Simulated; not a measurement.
# As_Al-Te_O in Al2O3 (R-3c): charge-transition levels and formation energies

Charge states of As_Al-Te_O in Al2O3 (R-3c), set against the band edges. Model: a cell of 80 host atoms with 1 Al and 1 O taken out and 1 As and 1 Te put in.

Program: an electronic-structure code. Level of theory: place-levels on PBEsol runs: charge-transition levels and formation energies with image-charge correction and potential alignment at the atomic sites; PAW set soft_1. Results are calculated unless marked as measured.

Experimental background.

“Multi-petahertz electron interference in Cr:Al2O3 solid-state material” (2018, pmc:5906618) quotes from earlier work for Al2O3, alpha (corundum) (high-purity reference sample): band gap (optical band gap of host from absorption) 8.7 eV [literature value quoted for a high-purity sample; optical absorption edge, temperature …].

This is a report of a sequence of runs, with most program output left out.

## (1) The starting structure

The cell holds 80 atoms: 31 Al, 1 As, 47 O and 1 Te. Cell: a = 10.278 Å, b = 10.278 Å, c = 10.278 Å, α = 55.3°, β = 55.3°, γ = 55.3°. It derives from Al2O3 (space group R-3c). Nearest the centre at fractional (0.526, 0.352, 0.449): As2 at 0.93 Å, Te49 at 0.93 Å, O18 at 2.13 Å, O47 at 2.19 Å, Al53 at 2.24 Å, O20 at 2.24 Å, O26 at 2.24 Å, Al41 at 2.47 Å.

As a file:

The host's dielectric constants go in as inputs: (3.29, 3.29, 3.26) for the electrons alone, (9.66, 9.66, 11.75) with the ions, from a response run on this crystal (DFPT, PBEsol) at that run's own cell.

The cell's shortest repeat is 9.5 Å.

## (2) Charge states

A transition level is the Fermi level at which two charge states cost the same, so each charge needs its own total energy, at its own relaxed structure.

Each atom starts 0.05 Å or so off its site in a random direction. Forces are taken at one point at (¼, ¼, ¼). The cell holds 1 electron more than the neutral one, with a uniform background that keeps it neutral on the whole. The electron count is odd, so at least one spin is unpaired; this run locks the moment at 1 μB.

The sampling was tested on the host first: at the k-points planned (1x1x1 shifted 0.25 0.25 0.25) its energy lies 0.004 eV an atom from the dense-mesh value, under the bound of 0.02 eV set for this test; that bounds the host's error, not the defect's.

One of the inputs; charge, spin and start change from state to state.

Contents of qm1_M1.relax/input.yaml:

```yaml
crystal:
  lattice:
    - [2.38665266, 1.37793456, 4.33762254]
    - [-2.38665266, 1.37793456, 4.33762254]
    - [0.0, -2.75586912, 4.33762254]
  atoms:
    - { symbol: Al, position: [0.6479532, 0.6479532, 0.6479532] }
    - { symbol: Al, position: [0.8520468, 0.8520468, 0.8520468] }
    - { symbol: Al, position: [0.1479532, 0.1479532, 0.1479532] }
    - { symbol: Al, position: [0.3520468, 0.3520468, 0.3520468] }
    - { symbol: O, position: [0.44416831, 0.05583169, 0.75] }
    - { symbol: O, position: [0.94416831, 0.25, 0.55583169] }
    - { symbol: O, position: [0.05583169, 0.75, 0.44416831] }
    - { symbol: O, position: [0.75, 0.44416831, 0.05583169] }
    - { symbol: O, position: [0.25, 0.55583169, 0.94416831] }
    - { symbol: O, position: [0.55583169, 0.94416831, 0.25] }
  supercell: [2, 2, 2]
  defects:
    - { substitution: { at: 1, symbol: As } }
    - { substitution: { at: 48, symbol: Te } }
total_charge: -1
basis:
  ecutwfc: 420
  xc_grid: 2
hamiltonian:
  xc: pbesol
  pseudopotentials: { kind: paw, paw: { folder: soft_1 }, xc_functional: pbe }
kpoints:
  mp_grid: { grid: [1, 1, 1], shift: [0.25, 0.25, 0.25] }
magnetization:
  spin_polarized: true
  initial_magnetization: 1
  spin_locking: { lock_magnetization: hard }
scf:
  occupations: { method: fixed }
  max_iter: 60
output:
  forces: true
  charged_corrections:
    epsilon: [3.29, 3.29, 3.26]
    static_epsilon: [9.66, 9.66, 11.75]
    defect_position: [0.525512, 0.35197, 0.449054]
relax:
  f_tol: 0.02
  max_steps: 80
  random_displacement: { amplitude: 0.05, seed: 1188 }
checkpoint:
  write: "../qm1_M1.relax.run"
  compress: false
  write_wavefunctions: true
  write_every: 100000
```

Started as:

```
$ dft run input.yaml --threads 4 --pin off --max-ram 7536MiB --backend cpu --events-out ev --progress --plain --runs-dir out
```

Defect states can disperse in a cell of this size, so the energy is taken again at a 2×2×2 shifted mesh, on the relaxed structure.

The run of this state that the levels use, under PBEsol:

Contents of qm1_M1.point/input.yaml:

```yaml
crystal:
  checkpoint: "../qm1_M1.relax.run"
  host: checkpoint
total_charge: -1
basis:
  ecutwfc: 420
  xc_grid: 2
hamiltonian:
  xc: pbesol
  pseudopotentials: { kind: paw, paw: { folder: soft_1 }, xc_functional: pbe }
kpoints:
  mp_grid: { grid: [2, 2, 2], shift: [0.5, 0.5, 0.5] }
magnetization:
  spin_polarized: true
  initial_magnetization: 1
  spin_locking: { lock_magnetization: hard }
scf:
  occupations: { method: fermi_dirac, width: 0.01 }
  max_iter: 60
output:
  forces: true
  eigenvalues: true
  charged_corrections:
    epsilon: [3.29, 3.29, 3.26]
    static_epsilon: [9.66, 9.66, 11.75]
    defect_position: [0.525512, 0.35197, 0.449054]
  eigenstates: { localisation: true }
  populations: true
  efg: {}
  band_densities: [{ bands: [v1, v1] }, { bands: [c1, c1] }]
  write_density: true
  write_potential: true
  volumetric_format: npy
checkpoint:
  read: "../qm1_M1.relax.run"
  write: "../qm1_M1.point.run"
  compress: false
  write_wavefunctions: false
  write_every: 100000
```

Relaxations under PBEsol at one point at (¼, ¼, ¼); times on 4 threads of Arm Neoverse V1, shared host:

```tsv
charge	moment (μB)	occupations	outcome	steps	largest displacement against the far atoms (Å)	time
−1	1	fixed	converged	15	0.92	4.8 min
0	0	fixed	converged	9	0.71	83 s
+1	1	fixed	converged	10	0.58	3.1 min
```

Single points under PBEsol at a 2×2×2 shifted mesh; times on 4 threads of Arm Neoverse V1, shared host:

```tsv
charge	moment (μB)	occupations	outcome	time
−1	1	fermi-dirac	converged	2.4 min
0	0	fermi-dirac	converged	71 s
+1	1	fermi-dirac	converged	2.5 min
```

Distances (Å) from the ideal centre to the nearest atoms after relaxation with PBEsol:

```tsv
charge	moment (μB)	1.	2.	3.	4.	5.	6.
−1	1	Te 0.75	As 1.59	O 2.39	O 2.46	Al 2.48	O 2.56
0	0	Te 0.80	As 1.55	O 2.34	O 2.40	O 2.44	Al 2.45
+1	1	Te 0.95	As 1.36	O 2.29	O 2.37	O 2.41	O 2.44
```

## (3) Levels against the band edges, PBEsol

A charged cell interacts with its images and the background, and its potential has another zero than the host's. place-levels removes the first by a point-charge model, screened by the static dielectric constant since the ions have relaxed around the charge, and the second by comparing potentials at atoms far from the defect.

The host is a run of the defect-free crystal in the same cutoffs, grids and k-points, so that basis and sampling errors cancel in part in the differences. The host is run in a cell of 10 atoms on a matching mesh. Its band edges are searched through the zone by a band path, so the gap is smaller than, or equal to, that on the mesh. Chemical potentials are energies per atom of Al (fcc), As (grey arsenic (A7)), O (O2 molecule) and Te (trigonal tellurium), run with the same functional and cutoff.

Contents of levels.point.yaml:

```yaml
host:
  run: host.point.run
states: [qm1_M1.point.run, q0.point.run, qp1_M1.point.run]
geometry_from:
  qm1_M1.point.run: qm1_M1.relax.run
  q0.point.run: q0.relax.run
  qp1_M1.point.run: qp1_M1.relax.run
  host.point.run: host.relax.run
chemical_potentials:
  Al:
    energy: -524.554572
    dataset: <sha256 of the dataset>
  As:
    energy: -4813.029612
    dataset: "<sha256 of the dataset>"
  O:
    energy: -558.291301
    dataset: <sha256 of the dataset>
  Te:
    energy: -6901.600714
    dataset: <sha256 of the dataset>
epsilon: [3.29, 3.29, 3.26]
static_epsilon: [9.66, 9.66, 11.75]
vertical:
  - { from: qm1_M1.point.run, to: qm1_M1.point_neutral.run }
  - { from: qp1_M1.point.run, to: qp1_M1.point_neutral.run }
```

Started as:

```
$ dft place-levels levels.point.yaml -- --threads 4 --pin off --max-ram 7536MiB
```

Wall time 0.37 s (4 threads of Arm Neoverse V1, shared host).

Levels between the charges placed, in eV above the valence top:

```tsv
	gap (eV)	(+1/0)	(0/−1)
PBEsol	6.04	2.64	4.66
```

Corrections by state:

```tsv
charge	moment (μB)	image terms and alignment (eV)	band filling (eV)	ε used	over the lowest of its charge, as the program ranks them, band filling apart (eV)
+1	1.0	0.886	-	principal values (9.66, 9.66, 11.75)	0.000
0	0.0	0.000	-	-	0.000
−1	1.0	-0.439	-	principal values (9.66, 9.66, 11.75)	0.000
```

The charged structures listed were also run neutral, and place-levels reads from each pair, by the potential or the spins, how wide the charge is by which they differ; that can be the carrier of either run.

```tsv
charge	rms radius (Å)	spread where it is widest against the cell (Å)	wide from (Å)	reading
+1	2.6	1.82	1.36	wide
−1	2.3	1.39	1.36	wide
```

The neutral runs of these pairs need not share the spin of the lowest neutral state, and very wide values only mean spread over the cell.

From the program's caveats on the states, each cut to its opening words:

- charge +1 (1 μB): it parts from the run at its places by a charge that spreads by about 1.8 Å along one vector (1.4 Å or more is wide), by the spins about the atoms, where the [...]
- charge +1 (1 μB), −1 (1 μB): its displacements don't fall off away from the defect: farther atoms stand 0.041 Å off the host's places
- charge 0: its displacements don't fall off away from the defect: farther atoms stand 0.044 Å off the host's places
- charge −1 (1 μB): it parts from the run at its places by a charge that spreads by about 1.4 Å along one vector (1.4 Å or more is wide), by the spins about the atoms, where the [...]

Chemical potentials of the elements' reference phases, run alike. Formation energy by charge state (elemental references; gap 6.04 eV):

```tsv
charge	at valence top (eV)	at conduction bottom (eV)	correction included (eV)
+1	18.25	24.29	0.89
0	20.89	20.89	0.00
−1	25.55	19.51	-0.44
```

Fermi level (eV), lowest formation energy (eV) and a bar from the least value:
```
     0.00      18.25 
     0.55      18.80 ######
     1.10      19.35 ############
     1.65      19.90 ###################
     2.19      20.44 #########################
     2.74      20.89 ##############################
     3.30      20.89 ##############################
     3.84      20.89 ##############################
     4.39      20.89 ##############################
     4.94      20.61 ###########################
     5.49      20.06 #####################
     6.04      19.51 ##############
```

## (4) Effect of the sampling

The relaxations' own energies give the levels at their sampling, for comparison.

Contents of levels.relax_mesh.yaml:

```yaml
host:
  run: host.relax.run
states: [qm1_M1.relax.run, q0.relax.run, qp1_M1.relax.run]
chemical_potentials:
  Al:
    energy: -524.554572
    dataset: <sha256 of the dataset>
  As:
    energy: -4813.029612
    dataset: "<sha256 of the dataset>"
  O:
    energy: -558.291301
    dataset: <sha256 of the dataset>
  Te:
    energy: -6901.600714
    dataset: <sha256 of the dataset>
```

Started as:

```
$ dft place-levels levels.relax_mesh.yaml -- --threads 4 --pin off --max-ram 7536MiB
```

Elapsed: 0.12 s, on 4 threads.

Levels between neighbouring charges, in eV above the valence top:

```tsv
	gap (eV)	(+1/0)	(0/−1)
one point at (¼, ¼, ¼)	6.04	2.57	4.61
a 2×2×2 shifted mesh	6.04	2.64	4.66
```

Going from one point at (¼, ¼, ¼) to a 2×2×2 shifted mesh moves the levels that carry no band-filling term by up to 0.07 eV and formation energies against the elements by up to 0.12 eV.

## (5) Outcome

| Property | Result |
| --- | --- |
| gap of the host | 6.04 eV (PBEsol) |
| level (plus 1/0) | 2.64 eV above the valence top |
| level (0/minus 1) | 4.66 eV above the valence top |
| lowest of the charges placed, just above the valence top (0.02 eV) | +1 |
| lowest of the charges placed, just below the conduction bottom (0.02 eV) | −1 |
| lowest formation energy at mid-gap of the charges run, elemental references | 20.89 eV |

**Reading.** Of the charges placed (−1, 0 and +1), the lowest changes at 2.64 eV (+1/0) and 4.66 eV (0/−1) above the valence top, in a gap of 6.04 eV. Charges above +1 and below −1 were not placed, so these runs say nothing of levels that involve them. States placed: +1 at 1 μB; 0 at 0 μB; −1 at 1 μB. Other spin states or structures, where not listed, weren't placed. As and Te is taken at its element; compounds, which aren't counted here, bound the chemical potentials and would shift these formation energies. Going from one point at (¼, ¼, ¼) to a 2×2×2 shifted mesh moves the levels that carry no band-filling term by up to 0.07 eV and formation energies against the elements by up to 0.12 eV. Keep in mind: PBEsol makes the gap too small and tends to spread out bound carriers; where a gas molecule sets a chemical potential or the host's formation energy, its binding is uncorrected; spin–orbit coupling, which can matter with heavy atoms, is left out; force components of up to 0.16 eV/Å remain in a run at the final settings.

Comparison with the measured values:

| quantity | measured | PBEsol |
| --- | --- | --- |
| band gap (least gap of the host; the measured gap is an optical one, which needn't be the least gap) (eV) | 8.7 | 6.04 (-2.66 eV) |

Measured values from pmc:5906618 (2018).

Verdict: The band gap is off by -2.66 eV: a clear miss. Local and semilocal functionals usually give gaps below the measured ones. An optical gap can lie under the band gap by the exciton's binding. Zero-point and thermal motion shift the measured gap.

[Logs are printed without paths, hosts, clocks, repeated set-up lines and the standing remarks that a program may print on its own settings, such as how far it seeks lower states.]

[Hosts, paths, dates, database ids (printed as entryN), source tags and the programs' standing remarks are cut or masked in the printed files.]

[Where a table of states has a column of steps, it counts the stored structures, which are thinned; the runs took as many ionic steps or more.]

[A defect's name tells the site on which it was built; relaxed atoms can leave that site.]

[For some hosts the program warned that the k-mesh of the response run may be too coarse for force constants and the static dielectric constant; such warnings are not shown here.]
